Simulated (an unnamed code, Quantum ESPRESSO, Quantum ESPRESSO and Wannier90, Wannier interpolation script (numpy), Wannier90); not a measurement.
**Rh: spin Hall conductivity from Wannier functions**

Wanted: a Wannier model of Rh with spin–orbit coupling and its spin Hall conductivity.

Main program and level: Quantum ESPRESSO and Wannier90; PBE, plane waves, spinors with spin–orbit coupling; Wannier interpolation.

This is a report of a sequence of runs, with most program output left out.

The database entry behind the starting cell differs from later determinations by our own check (an axis about 0.2 % short against later determinations), so it need not match the best structure at ambient conditions.

### 1. The starting structure

It takes space group Fm-3m (No. 225, cubic). Conventional cell: a = 3.796 Å, b = 3.796 Å, c = 3.796 Å, α = 90.00°, β = 90.00°, γ = 90.00°. Nearest to Rh lie 12 Rh at 2.68 Å.

The cell is taken from the Crystallography Open Database. 

### 2. The state with spin–orbit coupling

Without spin–orbit coupling the spin Hall conductivity of a non-magnetic crystal vanishes, so the run uses two-component states. It also sets the energy scale for the windows of the Wannier step.

The input, scf.in:

```
&control
  calculation = 'scf', prefix = 'w', outdir = './tmp', pseudo_dir = './pseudo'
/
&system
  ibrav = 0, nat = 1, ntyp = 1
  ecutwfc = 75
  occupations = 'smearing', smearing = 'fd', degauss = 0.003675
  nbnd = 29
  noncolin = .true., lspinorb = .true.
/
&electrons
  conv_thr = 1e-09, mixing_beta = 0.4, mixing_mode = 'plain', electron_maxstep = 100
/
CELL_PARAMETERS angstrom
 0.00000000 1.89785000 1.89785000
 1.89785000 0.00000000 1.89785000
 1.89785000 1.89785000 0.00000000
ATOMIC_SPECIES
 Rh 1.0 Rh.upf
ATOMIC_POSITIONS crystal
 Rh 0.00000000 0.00000000 0.00000000
K_POINTS automatic
 9 9 9 0 0 0
```

Launch:

```
OMP_NUM_THREADS=1 mpirun -n 2 pw.x -nk 2 -in scf.in > scf.out
```

The job ended after 8.5 s (2 MPI ranks of Intel Xeon 6975P-C (Granite Rapids), shared host; 17 s of CPU time).

This step gave:

| Quantity | Value |
| --- | --- |
| Fermi energy | 22.79 eV |

The run, held to time reversal, converged; its Fermi energy lies at 22.79 eV on this program's zero.

### 3. Reference path

A path that lies mostly off the mesh serves as the test of the interpolation.

The input, bands.in:

```
&control
  calculation = 'bands', prefix = 'w', outdir = './tmp', pseudo_dir = './pseudo', verbosity = 'low'
/
&system
  ibrav = 0, nat = 1, ntyp = 1
  ecutwfc = 75
  occupations = 'smearing', smearing = 'fd', degauss = 0.003675
  nbnd = 29
  noncolin = .true., lspinorb = .true.
/
&electrons
  conv_thr = 1e-09, mixing_beta = 0.4, mixing_mode = 'plain', electron_maxstep = 100, diago_full_acc = .true.
/
CELL_PARAMETERS angstrom
 0.00000000 1.89785000 1.89785000
 1.89785000 0.00000000 1.89785000
 1.89785000 1.89785000 0.00000000
ATOMIC_SPECIES
 Rh 1.0 Rh.upf
ATOMIC_POSITIONS crystal
 Rh 0.00000000 0.00000000 0.00000000
K_POINTS crystal_b
6
 0.00000000 0.00000000 0.00000000 10
 0.50000000 0.00000000 0.50000000 10
 0.62500000 0.25000000 0.62500000 10
 0.37500000 0.37500000 0.75000000 10
 0.00000000 0.00000000 0.00000000 10
 0.50000000 0.50000000 0.50000000 10
```

Launch:

```
OMP_NUM_THREADS=1 mpirun -n 2 pw.x -nk 2 -in bands.in > bands.out
```

Elapsed: 8.2 s, on 2 MPI ranks.

### 4. Non-self-consistent run

This interface needs every point of a uniform mesh, without symmetry, and many empty states for the outer window.

The input, nscf.in:

```
&control
  calculation = 'nscf', prefix = 'w', outdir = './tmp', pseudo_dir = './pseudo', verbosity = 'low'
/
&system
  ibrav = 0, nat = 1, ntyp = 1
  ecutwfc = 75
  occupations = 'smearing', smearing = 'fd', degauss = 0.003675
  nbnd = 46
  noncolin = .true., lspinorb = .true.
  nosym = .true., noinv = .true.
/
&electrons
  conv_thr = 1e-09, mixing_beta = 0.4, mixing_mode = 'plain', electron_maxstep = 100, diago_full_acc = .true.
/
CELL_PARAMETERS angstrom
 0.00000000 1.89785000 1.89785000
 1.89785000 0.00000000 1.89785000
 1.89785000 1.89785000 0.00000000
ATOMIC_SPECIES
 Rh 1.0 Rh.upf
ATOMIC_POSITIONS crystal
 Rh 0.00000000 0.00000000 0.00000000
K_POINTS crystal
216
 0.0000000000 0.0000000000 0.0000000000 0.00462963
 0.0000000000 0.0000000000 0.1666666667 0.00462963
 0.0000000000 0.0000000000 0.3333333333 0.00462963
 ... (the rest of the uniform mesh)
```

Launch:

```
OMP_NUM_THREADS=1 mpirun -n 2 pw.x -nk 2 -in nscf.in > nscf.out
```

Wall time 62 s (2 MPI ranks); 2 min of CPU time.

### 5. The interface to Wannier90

Overlaps between neighbouring points give spreads and the position operator; the spin matrices serve the spin current.

The input, pw2wan.in:

```
&inputpp
  outdir = './tmp', prefix = 'w', seedname = 'w'
  write_mmn = .true., write_amn = .true., write_spn = .true., spn_formatted = .true.
/
```

Launch:

```
OMP_NUM_THREADS=1 mpirun -n 2 pw2wannier90.x -in pw2wan.in > pw2wannier90.out
```

The job ended after 18 s (2 MPI ranks).

### 6. Wannier90

The subspace is chosen for smoothness across the zone with the frozen states kept; with no localisation steps the functions are the projections of the trial orbitals on that subspace.

The input, w.win:

```
num_wann = 18
num_bands = 38
exclude_bands = 1-8
dis_win_max = 65.16
dis_froz_max = 25.79
dis_num_iter = 100
dis_conv_tol = 1e-7
dis_mix_ratio = 0.8
num_iter = 0
conv_tol = 1e-6
conv_window = 4
num_print_cycles = 50
guiding_centres = true
spinors = true
spn_formatted = true
write_u_matrices = true
begin projections
f=0.000000,0.000000,0.000000:s;p;d
end projections
begin unit_cell_cart
ang
 0.00000000 1.89785000 1.89785000
 1.89785000 0.00000000 1.89785000
 1.89785000 1.89785000 0.00000000
end unit_cell_cart
begin atoms_frac
Rh 0.00000000 0.00000000 0.00000000
end atoms_frac
mp_grid = 6 6 6
begin kpoints
 0.0000000000 0.0000000000 0.0000000000
 0.0000000000 0.0000000000 0.1666666667
 0.0000000000 0.0000000000 0.3333333333
 ... (the rest of the uniform mesh)
end kpoints
```

Launch:

```
OMP_NUM_THREADS=1 mpirun -n 2 wannier90.x w > wannier90.out
```

Read from the output:

* gauge-invariant spread: 14.16 Å²
* diagonal spread: 9.67e-4 Å²
* off-diagonal spread: 10.80 Å²
* total spread: 24.96 Å²

### 7. Check of the interpolation

Before any sum the model is held against the path.

The input, w.win:

```
(the same file with)
geninterp = true
```

Launch:

```
OMP_NUM_THREADS=1 postw90.x w > geninterp.out
```

Wannier model against the run's bands. The electronic bands at the labelled points (eV, zero at the Fermi level; # counts the bands kept):

```tsv
point	#5	#6	#7	#8	#9	#10	#11	#12
Γ	-3.15	-3.15	-2.90	-2.90	-0.94	-0.94	-0.94	-0.94
halfway	-2.07	-2.07	-1.45	-1.45	-1.34	-1.34	-0.21	-0.21
X	0.56	0.56	0.94	0.94	1.20	1.20	3.76	3.76
halfway	-0.38	-0.38	0.20	0.20	0.91	0.91	5.60	5.60
U	-2.04	-2.04	-0.65	-0.65	0.44	0.44	8.55	8.55
halfway	-3.50	-3.50	-1.22	-1.22	0.65	0.65	8.75	8.75
K	-2.04	-2.04	-0.65	-0.65	0.44	0.44	8.55	8.55
halfway	-2.93	-2.93	-1.92	-1.92	-1.77	-1.77	0.93	0.93
Γ	-3.15	-3.15	-2.90	-2.90	-0.94	-0.94	-0.94	-0.94
halfway	-2.87	-2.87	-2.54	-2.54	-0.86	-0.86	-0.68	-0.68
L	-3.00	-3.00	0.55	0.55	0.72	0.72	0.76	0.76
```

The same for DFT:

```tsv
point	#5	#6	#7	#8	#9	#10	#11	#12
Γ	-3.15	-3.15	-2.90	-2.90	-0.94	-0.94	-0.94	-0.94
X	0.56	0.56	0.94	0.94	1.20	1.20	3.31	3.31
U	-2.04	-2.04	-0.65	-0.65	0.45	0.45	7.94	7.94
K	-2.04	-2.04	-0.65	-0.65	0.45	0.45	7.94	7.94
Γ	-3.15	-3.15	-2.90	-2.90	-0.94	-0.94	-0.94	-0.94
L	-3.00	-3.00	0.55	0.55	0.72	0.72	0.76	0.76
```

This step gave:

* miss along the path near the Fermi energy, r.m.s.: 0.0216 eV
* miss along the path near the Fermi energy, largest: 0.1567 eV

### 8. Interpolation on dense meshes

Now the model is summed over the zone. Several meshes show the convergence; the finer ones use the symmetry of the state to skip equivalent points.

A script takes Wannier90's subspace and gauge as they are, with no iterations of its own, and reads the exact spin matrices. Pairs of states closer than 0.02 eV are damped in the spin and orbital sums (the key broadening serves the optics alone). Meshes are rounded to multiples of the Wannier mesh, and the results are averaged over the point group, which imposes its zeros and equalities. The key l_leaves_out drops the listed p shells from the orbital operator. 

The input, berry.in:

```
seed = w
model = wannier90
reduce_mesh = true
fermi_energy = 22.79232
temperature = 300
threads = 2
electrons = 9
meshes = 42 42 42  96 96 96  144 144 144
outer_window = 14.64 65.16
frozen_window = 14.64 25.79
l_leaves_out = 2  # p shells of the metals
broadening = 0.1
```

Launch:

```
python berry.py berry.in
```

Run time: 49 s. Hardware: 2 threads; peak memory 0.25 GiB.

Counting electrons on the dense mesh moves the Fermi energy by +56 meV from the typed one; the mesh and smearing of the self-consistent run and the miss of the model all enter. All sums of the script use the moved value.

The model follows the run's bands within 1.5 eV of the Fermi energy to 22 meV r.m.s. and 157 meV at worst, inside the 50 and 400 meV that were set as limits.

On the meshes from coarse to fine the spin Hall component z:xy at 300 K reads 975, 981 and 980 (hbar/e) S/cm. The last step changes it by under 1 %, so at the Fermi energy the sum has settled for this model.

T = 300 K, mesh [144, 144, 144]. Table of spin Hall conductivity, z:xy = x:yz = y:zx by shift of the Fermi energy, zero at the neutral filling:

```tsv
shift of the Fermi energy (eV)	spin Hall conductivity, z:xy = x:yz = y:zx ((hbar/e) S/cm)
-1.50	-181
-1.35	-135
-1.20	-170
-1.05	-286
-0.95	-124
-0.80	21
-0.65	137
-0.50	253
-0.35	366
-0.20	552
-0.05	850
0.00	980
0.05	1118
0.20	1449
0.35	1400
0.50	1372
0.65	1095
0.80	814
0.95	557
1.05	402
1.20	300
1.35	254
1.50	220
```

The orbital current is built from atom-centred L of d and f shells and p of p-block atoms; its size, and at times its sign, hang on that choice and on the model.

T = 300 K, mesh [144, 144, 144]. The orbital Hall conductivity, z:xy = x:yz = y:zx by shift of the Fermi energy, zero at the neutral filling:

shift of the Fermi energy (eV), orbital Hall conductivity, z:xy = x:yz = y:zx ((hbar/e) S/cm) and a bar from the least value:
```
    -1.50       4453 ##############################
    -1.40       4438 ##############################
    -1.35       4433 ##############################
    -1.25       4427 ##############################
    -1.20       4423 ##############################
    -1.10       4420 ##############################
    -1.00       4420 ##############################
    -0.95       4416 ##############################
    -0.85       4400 ##############################
    -0.75       4378 ##############################
    -0.70       4364 #############################
    -0.60       4330 #############################
    -0.55       4309 #############################
    -0.45       4257 #############################
    -0.35       4187 ############################
    -0.30       4151 ############################
    -0.20       4071 ###########################
    -0.10       3956 ###########################
    -0.05       3875 ##########################
     0.00       3771 ##########################
     0.05       3634 #########################
     0.10       3459 #######################
     0.20       2990 ####################
     0.30       2413 #################
     0.35       2127 ###############
     0.45       1525 ###########
     0.55        821 ######
     0.60        498 ####
     0.70        176 ##
     0.75        136 ##
     0.85         41 #
     0.95        -58 
     1.00        -98 
     1.10        -97 
     1.20        -38 
     1.25        -10 #
     1.35         43 #
     1.40         67 #
     1.50        112 #
```

### 9. Spin Hall conductivity by postw90

postw90 gives one component by its own formula, as a check of size and sign.

The input, w.win:

```
(the same file with)
berry = true
berry_task = shc
shc_method = qiao
berry_kmesh = 24 24 24
shc_alpha = 1
shc_beta = 2
shc_gamma = 3
kubo_adpt_smr = false
kubo_smr_fixed_en_width = 0.02
fermi_energy_min = 21.7923
fermi_energy_max = 23.7923
fermi_energy_step = 0.1
```

Launch:

```
OMP_NUM_THREADS=1 mpirun -n 2 postw90.x w > shc.out
```

T = 0 K, mesh [24, 24, 24]. The spin Hall conductivity, z:xy by shift of the Fermi energy, zero at the Fermi energy typed for the model:

```tsv
shift of the Fermi energy (eV)	spin Hall conductivity, z:xy ((hbar/e) S/cm)
-1.000	-772
-0.900	-464
-0.800	-36.3
-0.700	27.1
-0.600	108
-0.500	282
-0.400	241
-0.300	470
-0.200	465
-0.100	993
0.000	1017
0.100	1562
0.200	1390
0.300	962
0.400	1548
0.500	1642
0.600	2148
0.700	1144
0.800	904
0.900	670
1.000	424
```

The scan is centred on the Fermi energy typed for the model. At zero temperature and on this coarse mesh it is a rough check: at zero shift it gives 1017, and the dense sum at 300 K gave 980 for this component, at a Fermi energy moved by +56 meV.

### 10. By hand

The volume an atom is 13.67 Å³, and its cube root, d = 2.39 Å, serves as a length scale. One conductance quantum over that length gives (e²/h)/d = 3.874×10⁻⁵ S / 2.39×10⁻⁸ cm = 1621 S/cm. The computed 980 (ħ/e) × S/cm is 0.60 of that. For a sample with a resistivity of 50 μΩ cm (σ = 2×10⁴ S/cm, a value assumed for the example) the spin Hall angle, θ = (2e/ħ) σ_s/σ, would be 2 × 980/20000 = 9.8 %; authors who leave out the factor 2 quote half of that.

### 11. What came out

| Property | Result |
| --- | --- |
| spin Hall conductivity z:xy (spin:current,field) at 300 K | 980 (hbar/e) S/cm |
| orbital Hall conductivity z:xy at 300 K, atom-centred L of d and f shells and p of p-block atoms | 3771 (hbar/e) S/cm |
| Wannier functions | 18, miss along the path 22 meV r.m.s. near the Fermi energy |

In words: The spin Hall conductivity z:xy is 980 (hbar/e) S/cm, a sizeable value. Within ±1.0 eV this spin Hall component is largest in size, about 1466, with the Fermi energy shifted by 0.25 eV, and it changes sign in that range; away from zero shift the mesh wasn't checked. Along the transition series the intrinsic spin Hall conductivity tends to be negative up to about seven s and d electrons an atom and positive beyond, following the sign of L·S. This crystal has 9, and its sign follows the trend. Only the intrinsic part is computed; wherever there are carriers, scattering adds side-jump and skew parts of either sign.

[Logs and program files are shortened in this print: banners, set-up blocks, solver, clock and traceback lines can be left out without a mark of their own.]

[Logs are printed without paths, hosts, clocks, repeated set-up lines and the standing remarks that a program may print on its own settings, such as how far it seeks lower states.]

[Hosts, paths, dates, database ids (printed as entryN), source tags and the programs' standing remarks are cut or masked in the printed files.]

[Where a cell is said to come from a database of computed structures, the database is the Materials Project.]

[Lattice constants of own cells that a recipe calls measured were typed without a cited source.]

[This study's Quantum ESPRESSO runs used version 7.5.]
